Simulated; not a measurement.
# Meshes and cutoff for the phonons of YN (Fm-3m), part 3 of 4

Wanted: convergence of the phonons of YN (Fm-3m) against cost.

DFT PBEsol, scalar-relativistic, plane waves, PAW.

So far. Step 6 (Another q mesh, q mesh 6×6×6): The mean frequency is 293.2 cm⁻¹, +1.0 cm⁻¹ against the base run. The relaxed cell has a = 4.856 Å (conventional setting).

**9. Another k mesh, k-mesh 6×6×6, q mesh 2×2×2**

The k mesh is changed to 6×6×6 on a small fixed q mesh, to find the coarsest that serves.

The input, input.yaml:

```yaml
crystal:
  lattice:
    - [0.0, 2.4281564098, 2.4281564098]
    - [2.4281564098, 0.0, 2.4281564098]
    - [2.4281564098, 2.4281564098, 0.0]
  atoms:
    - { symbol: "Y", position: [0.0, 0.0, 0.0] }
    - { symbol: "N", position: [0.5, 0.5, 0.5] }
kpoints:
  mp_grid: { grid: [6, 6, 6] }
hamiltonian:
  xc: pbesol
scf:
  occupations: { method: gaussian, width: 0.01 }
output:
  eigenvalues: true
phonons:
  method: dfpt
  qmesh: [2, 2, 2]
  temperatures: { t_max: 1000, t_step: 50 }
  qpath:
    path:
      - [[0.0, 0.0, 0.0], [0.5, 0.0, 0.5], [0.625, 0.25, 0.625]]
      - [[0.375, 0.375, 0.75], [0.0, 0.0, 0.0], [0.5, 0.5, 0.5], [0.5, 0.25, 0.75], [0.5, 0.0, 0.5]]
    npoints: 10
```

The run is started by

```sh
dft run input.yaml --threads 4 --pin off --max-ram 7168MiB --backend cpu --events-out ev --progress --plain --runs-dir out
```

Numbers of over 12 decimals in the logs are rounded to 6 here.

Output:

```text
[...]
Crystal: 2 atoms, lattice volume = 28.633 Å³
Basis set: ecut = 420 eV, 537 PW (Γ), exchange–correlation on 48×48×48 points (8 copies of the dense FFT grid, shifted against one another)
Bands: 12, of which v1, the nominal top of the filled ones, is band 8 counted from 1 (7 counted from 0)
Symmetry: 48 space group operations
k-points: 16 of 216
[...]
SCF iter   1: F=—  HF=-4177.245043 eV  |F-HF|=—  |Δ(HF+E_count)|=         —  Δρ=1.51e-2  dr2=7.71e-2  ethr=1.77e-3  ⟨swp⟩=6.0  Hψ=1035  notcnv=0
[...]
SCF iter   7: F=-4177.230664 eV  HF=-4177.230664 eV  |F-HF|=0.00e0  |Δ(HF+E_count)|=  1.82e-12  Δρ=8.75e-8  dr2=2.61e-12  ethr=1.00e-12  ⟨swp⟩=5.2  Hψ=709  notcnv=0
SCF 1 converged in 7 iterations: F = -4177.230664 eV  dr2 = 2.61e-12
[...]
SCF iter   8: F=-4177.230664 eV  HF=-4177.230664 eV  |F-HF|=9.09e-13  |Δ(HF+E_count)|=  9.09e-13  Δρ=3.45e-9  dr2=3.56e-15  ethr=1.00e-12  ⟨swp⟩=1.0  Hψ=448  notcnv=0
SCF 2 converged in 8 iterations: F = -4177.230664 eV  dr2 = 3.56e-15
k-points: 30 of 216 (irreducible under 8 space group operations, time reversal used)
[...]
SCF iter   3: F=-4177.230664 eV  HF=-4177.230664 eV  |F-HF|=2.73e-12  |Δ(HF+E_count)|=  9.09e-12  Δρ=1.31e-7  dr2=4.46e-12  ethr=1.00e-12  ⟨swp⟩=1.0  Hψ=840  notcnv=0
SCF 3 converged in 3 iterations: F = -4177.230664 eV  dr2 = 4.46e-12
[...]
Bands: 9, of which v1, the nominal top of the filled ones, is band 8 counted from 1 (7 counted from 0)
k-points: 60
[...]
Eigensolver: Dense (60 Hₖ)
SCF iter   1: F=—  HF=-4177.242712 eV  |F-HF|=—  |Δ(HF+E_count)|=         —  Δρ=1.32e-3  dr2=7.16e-4  ethr=1.00e-1
[...]
SCF iter   4: F=-4177.242568 eV  HF=-4177.242568 eV  |F-HF|=8.21e-9  |Δ(HF+E_count)|=   6.01e-7  Δρ=8.62e-6  dr2=8.95e-9  ethr=4.16e-8
SCF 1 converged in 4 iterations: F = -4177.242568 eV  dr2 = 8.95e-9
[...]
SCF converged after 7 iterations
Free energy (F): -4177.230664 eV
[...]
Internal energy: -4177.230664 eV  (E = F + TS)
E sigma→0 (E₀):  -4177.230664 eV
Entropy (-TS):   -0.000000 eV (-0.000 meV/atom)
Fermi energy:    12.148268 eV
[...]
--- Band table (eV; the first three rows and the last of 16) ---
  k-point 0: bands = [... 4 lower, -0.7727, 12.1205, 12.1205, 12.1205, 15.2275, 15.2275, 15.2275, 16.3797]
  k-point 1: bands = [... 4 lower, -0.2909, 10.6700, 11.2976, 11.2976, 15.4317, 15.8922, 15.8922, 17.7577]
  k-point 2: bands = [... 4 lower, 0.6338, 8.7431, 10.2094, 10.2094, 16.3847, 17.4723, 17.4723, 19.4328]
  k-point 15: bands = [... 4 lower, 0.0405, 10.3138, 10.5556, 10.7431, 14.4848, 17.8436, 19.5462, 20.2214]
[...]
ASR residual: 5.401e-5 → 0.000e0 eV/Å²; symmetrization residual: 2.145e-7 eV/Å²
  ASR residual per site (eV/Å²): 2.25e-5 5.40e-5
  Γ frequencies (cm⁻¹): -140.28 -140.28 -140.28 0.00 0.00 0.00
[...]
ε∞ (high-frequency dielectric tensor):
       15.039593    -0.000000     0.000000
       -0.000000    15.039593     0.000000
        0.000000     0.000000    15.039593
[...]
Born effective charges Z* (e; rows j = field, columns β = displacement):
    site 0:
         4.75464    0.00000   -0.00000
        -0.00000    4.75464    0.00000
         0.00000    0.00000    4.75464
    site 1:
        -4.75464   -0.00000    0.00000
         0.00000   -4.75464   -0.00000
        -0.00000   -0.00000   -4.75464
  Z* charge neutrality: 5.307e-4 e pre-enforcement
[...]
optical modes at Γ without the LO–TO term, one row a degenerate level:
      ω (cm⁻¹)  modes    IR ((D/Å)²/amu)
       -140.28      3           129.3041
  optical modes at Γ + LO–TO along q̂ = [1.0000, 0.0000, 0.0000]:
      ω (cm⁻¹)  modes    IR ((D/Å)²/amu)
       -140.28      2            86.2027
        440.23      1            43.1014
  optical modes at Γ + LO–TO along q̂ = [0.0000, 1.0000, 0.0000]:
      ω (cm⁻¹)  modes    IR ((D/Å)²/amu)
       -140.28      2            86.2027
        440.23      1            43.1014
  optical modes at Γ + LO–TO along q̂ = [0.0000, 0.0000, 1.0000]:
      ω (cm⁻¹)  modes    IR ((D/Å)²/amu)
       -140.28      2            86.2027
        440.23      1            43.1014
--- Phonons (arbitrary-q DFPT): 3 irreducible q on the 2×2×2 mesh ---
[...]
interpolated dispersion: 63 rows × 6 modes
[...]
```

Run time: 8.1 s. Hardware: 4 threads of Arm Neoverse V1, shared host; peak memory 0.44 GiB.

The run finished; it serves as a test, and its numbers are not taken as the result.

**10. Another k mesh, k-mesh 8×8×8, q mesh 2×2×2**

The k mesh is changed to 8×8×8 on a small fixed q mesh, to find the coarsest that serves.

Edit input.yaml of step 9 so:

```diff
@@ -9,3 +9,3 @@
 kpoints:
-  mp_grid: { grid: [6, 6, 6] }
+  mp_grid: { grid: [8, 8, 8] }
 hamiltonian:
```

Output:

```text
[...]
Crystal: 2 atoms, lattice volume = 28.633 Å³
Basis set: ecut = 420 eV, 537 PW (Γ), exchange–correlation on 48×48×48 points (8 copies of the dense FFT grid, shifted against one another)
Bands: 12, of which v1, the nominal top of the filled ones, is band 8 counted from 1 (7 counted from 0)
Symmetry: 48 space group operations
k-points: 29 of 512
[...]
optical modes at Γ + LO–TO along q̂ = [0.0000, 1.0000, 0.0000]:
      ω (cm⁻¹)  modes    IR ((D/Å)²/amu)
        115.20      2            86.3505
        475.99      1            43.1752
  optical modes at Γ + LO–TO along q̂ = [0.0000, 0.0000, 1.0000]:
      ω (cm⁻¹)  modes    IR ((D/Å)²/amu)
        115.20      2            86.3505
        475.99      1            43.1752
--- Phonons (arbitrary-q DFPT): 3 irreducible q on the 2×2×2 mesh ---
[...]
interpolated dispersion: 63 rows × 6 modes
[...]
[key lines of the parts left out:]
SCF converged after 8 iterations
Free energy (F): -4177.239114 eV
Fermi energy:    12.142178 eV
```

Wall time 12 s (4 threads); peak memory 0.52 GiB.

The highest optical mode at the zone centre (no LO-TO term) is 115.2 cm⁻¹, -53.0 cm⁻¹ against the base run.

**11. Another k mesh, q mesh 2×2×2**

The k mesh is changed to 12×12×12 on a small fixed q mesh, to find the coarsest that serves.

Edit input.yaml of step 10 so:

```diff
@@ -9,3 +9,3 @@
 kpoints:
-  mp_grid: { grid: [8, 8, 8] }
+  mp_grid: { grid: [12, 12, 12] }
 hamiltonian:
```

Output:

```text
[...]
Crystal: 2 atoms, lattice volume = 28.633 Å³
Basis set: ecut = 420 eV, 537 PW (Γ), exchange–correlation on 48×48×48 points (8 copies of the dense FFT grid, shifted against one another)
Bands: 12, of which v1, the nominal top of the filled ones, is band 8 counted from 1 (7 counted from 0)
Symmetry: 48 space group operations
k-points: 72 of 1728
[...]
optical modes at Γ + LO–TO along q̂ = [0.0000, 1.0000, 0.0000]:
      ω (cm⁻¹)  modes    IR ((D/Å)²/amu)
        168.16      2            86.3844
        491.33      1            43.1922
  optical modes at Γ + LO–TO along q̂ = [0.0000, 0.0000, 1.0000]:
      ω (cm⁻¹)  modes    IR ((D/Å)²/amu)
        168.16      2            86.3844
        491.33      1            43.1922
--- Phonons (arbitrary-q DFPT): 3 irreducible q on the 2×2×2 mesh ---
[...]
interpolated dispersion: 63 rows × 6 modes
[...]
[key lines of the parts left out:]
SCF converged after 7 iterations
Free energy (F): -4177.241606 eV
Fermi energy:    12.139419 eV
```

Run time: 29 s. Hardware: 4 threads; peak memory 0.81 GiB.

Frequencies (cm⁻¹) solved at each irreducible wavevector; negative means imaginary. Frequencies by wavevector, by row:

| q in reciprocal lattice units | star | mode 1 | mode 2 | mode 3 | mode 4 | mode 5 | mode 6 |
| --- | --- | --- | --- | --- | --- | --- | --- |
| 0 0 0 | 1 | 0 | 0 | 0 | 168.2 | 168.2 | 168.2 |
| 0 0 -0.5 | 4 | 141.3 | 141.3 | 307.2 | 381.2 | 381.2 | 557.1 |
| 0 -0.5 -0.5 | 3 | 148.9 | 148.9 | 233.6 | 253.9 | 253.9 | 442.2 |

The highest optical mode at the zone centre (no LO-TO term) is 168.2 cm⁻¹, +0.0 cm⁻¹ against the base run.

**12. Another k mesh, k-mesh 18×18×18, q mesh 2×2×2**

The k mesh is changed to 18×18×18 on a small fixed q mesh, to find the coarsest that serves.

Edit input.yaml of step 11 so:

```diff
@@ -9,3 +9,3 @@
 kpoints:
-  mp_grid: { grid: [12, 12, 12] }
+  mp_grid: { grid: [18, 18, 18] }
 hamiltonian:
```

Output:

```text
[...]
Crystal: 2 atoms, lattice volume = 28.633 Å³
Basis set: ecut = 420 eV, 537 PW (Γ), exchange–correlation on 48×48×48 points (8 copies of the dense FFT grid, shifted against one another)
Bands: 12, of which v1, the nominal top of the filled ones, is band 8 counted from 1 (7 counted from 0)
Symmetry: 48 space group operations
k-points: 195 of 5832
[...]
optical modes at Γ + LO–TO along q̂ = [0.0000, 1.0000, 0.0000]:
      ω (cm⁻¹)  modes    IR ((D/Å)²/amu)
        178.48      2            86.3888
        494.92      1            43.1944
  optical modes at Γ + LO–TO along q̂ = [0.0000, 0.0000, 1.0000]:
      ω (cm⁻¹)  modes    IR ((D/Å)²/amu)
        178.48      2            86.3888
        494.92      1            43.1944
--- Phonons (arbitrary-q DFPT): 3 irreducible q on the 2×2×2 mesh ---
[...]
interpolated dispersion: 63 rows × 6 modes
[...]
[key lines of the parts left out:]
SCF converged after 7 iterations
Free energy (F): -4177.241958 eV
Fermi energy:    12.138830 eV
```

It took 81 s on 4 threads; peak memory 1.8 GiB.

Frequencies (cm⁻¹) solved at each irreducible wavevector; negative means imaginary. Frequencies by wavevector, by row:

| q in reciprocal lattice units | star | mode 1 | mode 2 | mode 3 | mode 4 | mode 5 | mode 6 |
| --- | --- | --- | --- | --- | --- | --- | --- |
| 0 0 0 | 1 | 0 | 0 | 0 | 178.5 | 178.5 | 178.5 |
| 0 0 -0.5 | 4 | 141.4 | 141.4 | 307.1 | 381.4 | 381.4 | 557 |
| 0 -0.5 -0.5 | 3 | 162.2 | 162.2 | 233.7 | 275.7 | 275.7 | 442.6 |

The highest optical mode at the zone centre (no LO-TO term) is 178.5 cm⁻¹, +10.3 cm⁻¹ against the base run.

**13. Side by side**

Times are for 4 threads of Arm Neoverse V1, shared host. Results by setting:

| no. | k-mesh | lowest mode on the q mesh (acoustic modes at Γ apart) (cm⁻¹) | highest frequency on the path or at a solved wavevector (cm⁻¹) | time | memory (GiB) |
| --- | --- | --- | --- | --- | --- |
| 1 | 8×8×8 | -145.9 | 557.6 | 12 s | 0.52 |
| 2 | 12×12×12 | 141.3 | 557.1 | 29 s | 0.81 |
| 3 | 18×18×18 | 141.4 | 557 | 81 s | 1.8 |

The runs together. The phonon density of states by wavenumber; read off at these points; values in 1/cm⁻¹/cell:

| wavenumber (cm⁻¹) | 8×8×8 | 12×12×12 | 18×18×18 |
| --- | --- | --- | --- |
| -145 | 3.0e-5 | - | - |
| -115 | 6.0e-4 | - | - |
| -75 | 6.0e-4 | - | - |
| -45 | 4.3e-4 | - | - |
| -15 | 4.6e-4 | - | - |
| 25 | 6.1e-4 | 6.5e-5 | 6.5e-5 |
| 55 | 0.00149 | 6.1e-4 | 6.3e-4 |
| 85 | 0.00532 | 0.00253 | 0.00248 |
| 125 | 0.0256 | 0.0128 | 0.0121 |
| 135 | 0.0396 | 0.0206 | 0.0191 |
| 155 | 0.0154 | 0.0396 | 0.0323 |
| 185 | 0.0118 | 0.0147 | 0.0152 |
| 225 | 0.0257 | 0.0141 | 0.0123 |
| 235 | 0.0281 | 0.0248 | 0.0248 |
| 255 | 0.0202 | 0.014 | 0.0139 |
| 285 | 0.015 | 0.0156 | 0.0111 |
| 325 | 0.0103 | 0.0210 | 0.0183 |
| 355 | 0.00942 | 0.0124 | 0.0146 |
| 385 | 0.0117 | 0.0138 | 0.0134 |
| 425 | 0.00521 | 0.00315 | 0.00269 |
| 455 | 0.00643 | 0.00681 | 0.00691 |
| 485 | 0.00831 | 0.00730 | 0.00737 |
| 505 | 0.0171 | 0.0152 | 0.0145 |
| 525 | 0.00469 | 0.00677 | 0.00752 |
| 555 | 5.5e-4 | 7.1e-4 | 7.5e-4 |

The runs together, line N. Partial phonon density of states, N against wavenumber; read off at these points; values in 1/cm⁻¹/cell:

| wavenumber (cm⁻¹) | 8×8×8 | 12×12×12 | 18×18×18 |
| --- | --- | --- | --- |
| -140.0 | 1.6e-4 | - | - |
| -120.0 | 5.0e-4 | - | - |
| -100.0 | 2.9e-4 | - | - |
| -80.0 | 4.4e-4 | - | - |
| -60.0 | 5.5e-4 | - | - |
| -40.0 | 6.0e-5 | - | - |
| -20.0 | 1.7e-4 | - | - |
| 0.0 | 3.0e-5 | 0 | 0 |
| 20.0 | 8.3e-5 | 2.7e-6 | 2.7e-6 |
| 40.0 | 3.6e-4 | 2.9e-5 | 2.9e-5 |
| 60.0 | 5.1e-4 | 5.2e-5 | 5.2e-5 |
| 80.0 | 6.0e-4 | 8.6e-5 | 9.8e-5 |
| 100.0 | 0.00124 | 5.0e-5 | 6.7e-5 |
| 120.0 | 0.00148 | 7.0e-5 | 9.0e-5 |
| 140.0 | 0.00142 | 1.3e-4 | 1.1e-4 |
| 160.0 | 8.6e-4 | 5.2e-4 | 2.4e-4 |
| 180.0 | 0.00160 | 5.9e-4 | 3.7e-4 |
| 200.0 | 0.00205 | 8.5e-4 | 9.7e-4 |
| 220.0 | 0.00627 | 0.00138 | 0.00147 |
| 240.0 | 0.00967 | 0.00245 | 0.00246 |
| 260.0 | 0.0105 | 0.00496 | 0.00242 |
| 280.0 | 0.0107 | 0.00994 | 0.00515 |
| 300.0 | 0.0110 | 0.0126 | 0.0126 |
| 310.5 | 0.0118 | 0.0167 | 0.0139 |
| 320.0 | 0.0105 | 0.0187 | 0.0168 |
| 333.6 | 0.00961 | 0.0204 | 0.0237 |
| 340.0 | 0.00842 | 0.0175 | 0.0241 |
| 360.0 | 0.00986 | 0.0122 | 0.0132 |
| 380.0 | 0.0122 | 0.0116 | 0.0128 |
| 400.0 | 0.00272 | 0.00752 | 0.00972 |
| 420.0 | 0.00349 | 0.00295 | 0.00249 |
| 435.6 | 0.00704 | 0.00646 | 0.00647 |
| 440.0 | 0.00693 | 0.00788 | 0.00766 |
| 460.0 | 0.00619 | 0.00606 | 0.00627 |
| 480.0 | 0.00753 | 0.00629 | 0.00673 |
| 500.0 | 0.0136 | 0.0112 | 0.0110 |
| 505.1 | 0.0150 | 0.0131 | 0.0125 |
| 509.7 | 0.0120 | 0.0146 | 0.0140 |
| 520.0 | 0.00617 | 0.00859 | 0.00976 |
| 540.0 | 0.00258 | 0.00341 | 0.00369 |
| 560.0 | 3.0e-4 | 2.9e-4 | 3.1e-4 |
| 580.0 | 0 | - | - |

**14. Another cutoff, cutoff 170 eV, q mesh 2×2×2**

The cutoff is set to 170 eV on a small fixed q mesh.

Edit input.yaml of step 12 so:

```diff
@@ -9,3 +9,3 @@
 kpoints:
-  mp_grid: { grid: [18, 18, 18] }
+  mp_grid: { grid: [12, 12, 12] }
 hamiltonian:
@@ -25 +25,3 @@
     npoints: 10
+basis:
+  ecutwfc: 170
```

Output:

```text
Warning: basis.ecutwfc = 170 eV is below the records' recommended 420 eV, and the density's cutoff is lower with it unless basis.ecutrho_ratio is high enough to keep the records' density cutoff: compare with a run at a higher cutoff
[...]
Crystal: 2 atoms, lattice volume = 28.633 Å³
Basis set: ecut = 170 eV, 137 PW (Γ), exchange–correlation on 30×30×30 points (8 copies of the dense FFT grid, shifted against one another)
Bands: 12, of which v1, the nominal top of the filled ones, is band 8 counted from 1 (7 counted from 0)
Symmetry: 48 space group operations
k-points: 72 of 1728
[...]
SCF iter   1: F=—  HF=-4170.512529 eV  |F-HF|=—  |Δ(HF+E_count)|=         —  Δρ=1.24e-1  dr2=3.43e0  ethr=1.77e-3  ⟨swp⟩=4.9  Hψ=4345  notcnv=0
[...]
SCF iter   8: F=-4169.522429 eV  HF=-4169.522429 eV  |F-HF|=0.00e0  |Δ(HF+E_count)|=  1.09e-11  Δρ=2.73e-8  dr2=1.32e-13  ethr=1.00e-12  ⟨swp⟩=4.1  Hψ=2808  notcnv=0
SCF 1 converged in 8 iterations: F = -4169.522429 eV  dr2 = 1.32e-13
[...]
SCF iter   7: F=-4169.522429 eV  HF=-4169.522429 eV  |F-HF|=1.82e-12  |Δ(HF+E_count)|=  9.09e-13  Δρ=3.05e-9  dr2=2.51e-15  ethr=1.00e-12  ⟨swp⟩=1.0  Hψ=2016  notcnv=0
SCF 2 converged in 7 iterations: F = -4169.522429 eV  dr2 = 2.51e-15
phonons: the bands overlap, so this run is a metal and interpolates without the dipole-dipole term. If the crystal is really an insulator or semiconductor, its LO-TO splitting is missing
[...]
SCF converged after 8 iterations
Free energy (F): -4169.522429 eV
[...]
Internal energy: -4169.522429 eV  (E = F + TS)
E sigma→0 (E₀):  -4169.522429 eV
Fermi energy:    12.410823 eV
[...]
--- Band table (eV; the first three rows and the last of 72) ---
  k-point 0: bands = [... 4 lower, -1.8823, 12.4415, 12.4415, 12.4415, 15.5871, 15.5871, 15.5871, 15.9563]
  k-point 1: bands = [... 4 lower, -1.7519, 11.6590, 11.9688, 11.9688, 15.5333, 15.6975, 15.6975, 16.4741]
  k-point 2: bands = [... 4 lower, -1.4116, 10.8451, 11.4365, 11.4365, 15.6585, 16.2081, 16.2081, 17.6819]
  k-point 71: bands = [... 4 lower, -1.0216, 10.0825, 10.7969, 10.7969, 16.6230, 16.6230, 19.7833, 20.9567]
[...]
ASR residual: 5.602e-4 → 0.000e0 eV/Å²; symmetrization residual: 3.145e-7 eV/Å²
  ASR residual per site (eV/Å²): 2.38e-4 5.60e-4
  Γ frequencies (cm⁻¹): 0.00 0.00 0.00 242.04 242.04 242.04
--- Phonons (arbitrary-q DFPT): 3 irreducible q on the 2×2×2 mesh ---
[...]
interpolated dispersion: 62 rows × 6 modes
[...]
```

Run time: 7 s. Hardware: 4 threads; peak memory 0.46 GiB.

The run finished; it serves as a test, and its numbers are not taken as the result.

**15. Another cutoff, cutoff 230 eV, q mesh 2×2×2**

The cutoff is set to 230 eV on a small fixed q mesh.

Edit input.yaml of step 14 so:

```diff
@@ -26,2 +26,2 @@
 basis:
-  ecutwfc: 170
+  ecutwfc: 230
```

Output:

```text
[...]
Crystal: 2 atoms, lattice volume = 28.633 Å³
Basis set: ecut = 230 eV, 259 PW (Γ), exchange–correlation on 36×36×36 points (8 copies of the dense FFT grid, shifted against one another)
Bands: 12, of which v1, the nominal top of the filled ones, is band 8 counted from 1 (7 counted from 0)
Symmetry: 48 space group operations
k-points: 72 of 1728
[...]
SCF iter   1: F=—  HF=-4175.511710 eV  |F-HF|=—  |Δ(HF+E_count)|=         —  Δρ=5.25e-2  dr2=6.20e-1  ethr=1.77e-3  ⟨swp⟩=5.8  Hψ=4471  notcnv=0
[...]
SCF iter   8: F=-4175.373672 eV  HF=-4175.373672 eV  |F-HF|=9.09e-13  |Δ(HF+E_count)|=  9.09e-13  Δρ=8.87e-9  dr2=1.86e-14  ethr=1.00e-12  ⟨swp⟩=4.0  Hψ=2784  notcnv=0
the search or the solves at the SCF's close seem to have found levels that the self-consistency loop had missed (the run counts 1). By its estimate they hold under 1e-12 electrons; where the run keeps them, the occupations were computed again with them
SCF 1 converged in 8 iterations: F = -4175.373672 eV  dr2 = 1.86e-14
[...]
SCF iter   7: F=-4175.373672 eV  HF=-4175.373672 eV  |F-HF|=3.64e-12  |Δ(HF+E_count)|=    0.00e0  Δρ=1.95e-8  dr2=6.98e-14  ethr=1.00e-12  ⟨swp⟩=1.0  Hψ=2016  notcnv=0
SCF 2 converged in 7 iterations: F = -4175.373672 eV  dr2 = 6.98e-14
k-points: 163 of 1728 (irreducible under 8 space group operations, time reversal used)
[...]
SCF iter   3: F=-4175.373672 eV  HF=-4175.373672 eV  |F-HF|=3.64e-12  |Δ(HF+E_count)|=  1.27e-11  Δρ=1.75e-7  dr2=5.74e-12  ethr=1.00e-12  ⟨swp⟩=1.0  Hψ=4571  notcnv=0
SCF 3 converged in 3 iterations: F = -4175.373672 eV  dr2 = 5.74e-12
[...]
Bands: 9, of which v1, the nominal top of the filled ones, is band 8 counted from 1 (7 counted from 0)
k-points: 280
[...]
Eigensolver: Dense (280 Hₖ)
SCF iter   1: F=—  HF=-4176.879508 eV  |F-HF|=—  |Δ(HF+E_count)|=         —  Δρ=3.15e-2  dr2=1.71e-1  ethr=1.00e-1
[...]
SCF iter   6: F=-4176.840938 eV  HF=-4176.840938 eV  |F-HF|=3.64e-9  |Δ(HF+E_count)|=   5.65e-7  Δρ=9.80e-6  dr2=1.01e-8  ethr=1.16e-8
SCF 1 converged in 6 iterations: F = -4176.840938 eV  dr2 = 1.01e-8
[...]
SCF converged after 8 iterations
Free energy (F): -4175.373672 eV
[...]
Internal energy: -4175.373672 eV  (E = F + TS)
E sigma→0 (E₀):  -4175.373672 eV
Fermi energy:    12.127298 eV
[...]
--- Band table (eV; the first three rows and the last of 72) ---
  k-point 0: bands = [... 4 lower, -1.0895, 12.0335, 12.0335, 12.0335, 15.2583, 15.2583, 15.2583, 16.2157]
  k-point 1: bands = [... 4 lower, -0.9591, 11.7467, 11.9162, 11.9162, 15.3625, 15.4690, 15.4690, 16.6896]
  k-point 2: bands = [... 4 lower, -0.6134, 10.7221, 11.3874, 11.3874, 15.4958, 15.9721, 15.9721, 17.7277]
  k-point 71: bands = [... 4 lower, -0.1645, 9.9120, 10.6516, 10.6516, 16.2573, 16.2573, 19.6493, 20.3366]
[...]
ASR residual: 4.803e-6 → 0.000e0 eV/Å²; symmetrization residual: 8.599e-7 eV/Å²
  ASR residual per site (eV/Å²): 2.13e-6 4.80e-6
  Γ frequencies (cm⁻¹): -15.03 -15.03 -15.03 0.00 0.00 0.00
[...]
ε∞ (high-frequency dielectric tensor):
       15.114164    -0.000000    -0.000000
       -0.000000    15.114164     0.000000
       -0.000000     0.000000    15.114164
[...]
Born effective charges Z* (e; rows j = field, columns β = displacement):
    site 0:
         4.67997    0.00000    0.00000
         0.00000    4.67997    0.00000
        -0.00000   -0.00000    4.67997
    site 1:
        -4.67997   -0.00000   -0.00000
        -0.00000   -4.67997   -0.00000
         0.00000    0.00000   -4.67997
  Z* charge neutrality: 4.714e-2 e pre-enforcement
[...]
optical modes at Γ without the LO–TO term, one row a degenerate level:
      ω (cm⁻¹)  modes    IR ((D/Å)²/amu)
        -15.03      3           125.2746
  optical modes at Γ + LO–TO along q̂ = [1.0000, 0.0000, 0.0000]:
      ω (cm⁻¹)  modes    IR ((D/Å)²/amu)
        -15.03      2            83.5164
        453.41      1            41.7582
  optical modes at Γ + LO–TO along q̂ = [0.0000, 1.0000, 0.0000]:
      ω (cm⁻¹)  modes    IR ((D/Å)²/amu)
        -15.03      2            83.5164
        453.41      1            41.7582
  optical modes at Γ + LO–TO along q̂ = [0.0000, 0.0000, 1.0000]:
      ω (cm⁻¹)  modes    IR ((D/Å)²/amu)
        -15.03      2            83.5164
        453.41      1            41.7582
--- Phonons (arbitrary-q DFPT): 3 irreducible q on the 2×2×2 mesh ---
[...]
interpolated dispersion: 63 rows × 6 modes
[...]
```

Elapsed: 34 s, on 4 threads; peak memory 0.93 GiB.

The run finished; it serves as a test, and its numbers are not taken as the result.

(Continued in part 4 of 4.)

[Logs are printed without paths, hosts, clocks, repeated set-up lines and the standing remarks that a program may print on its own settings, such as how far it seeks lower states.]

[Hosts, paths, dates, database ids (printed as entryN), source tags and the programs' standing remarks are cut or masked in the printed files.]
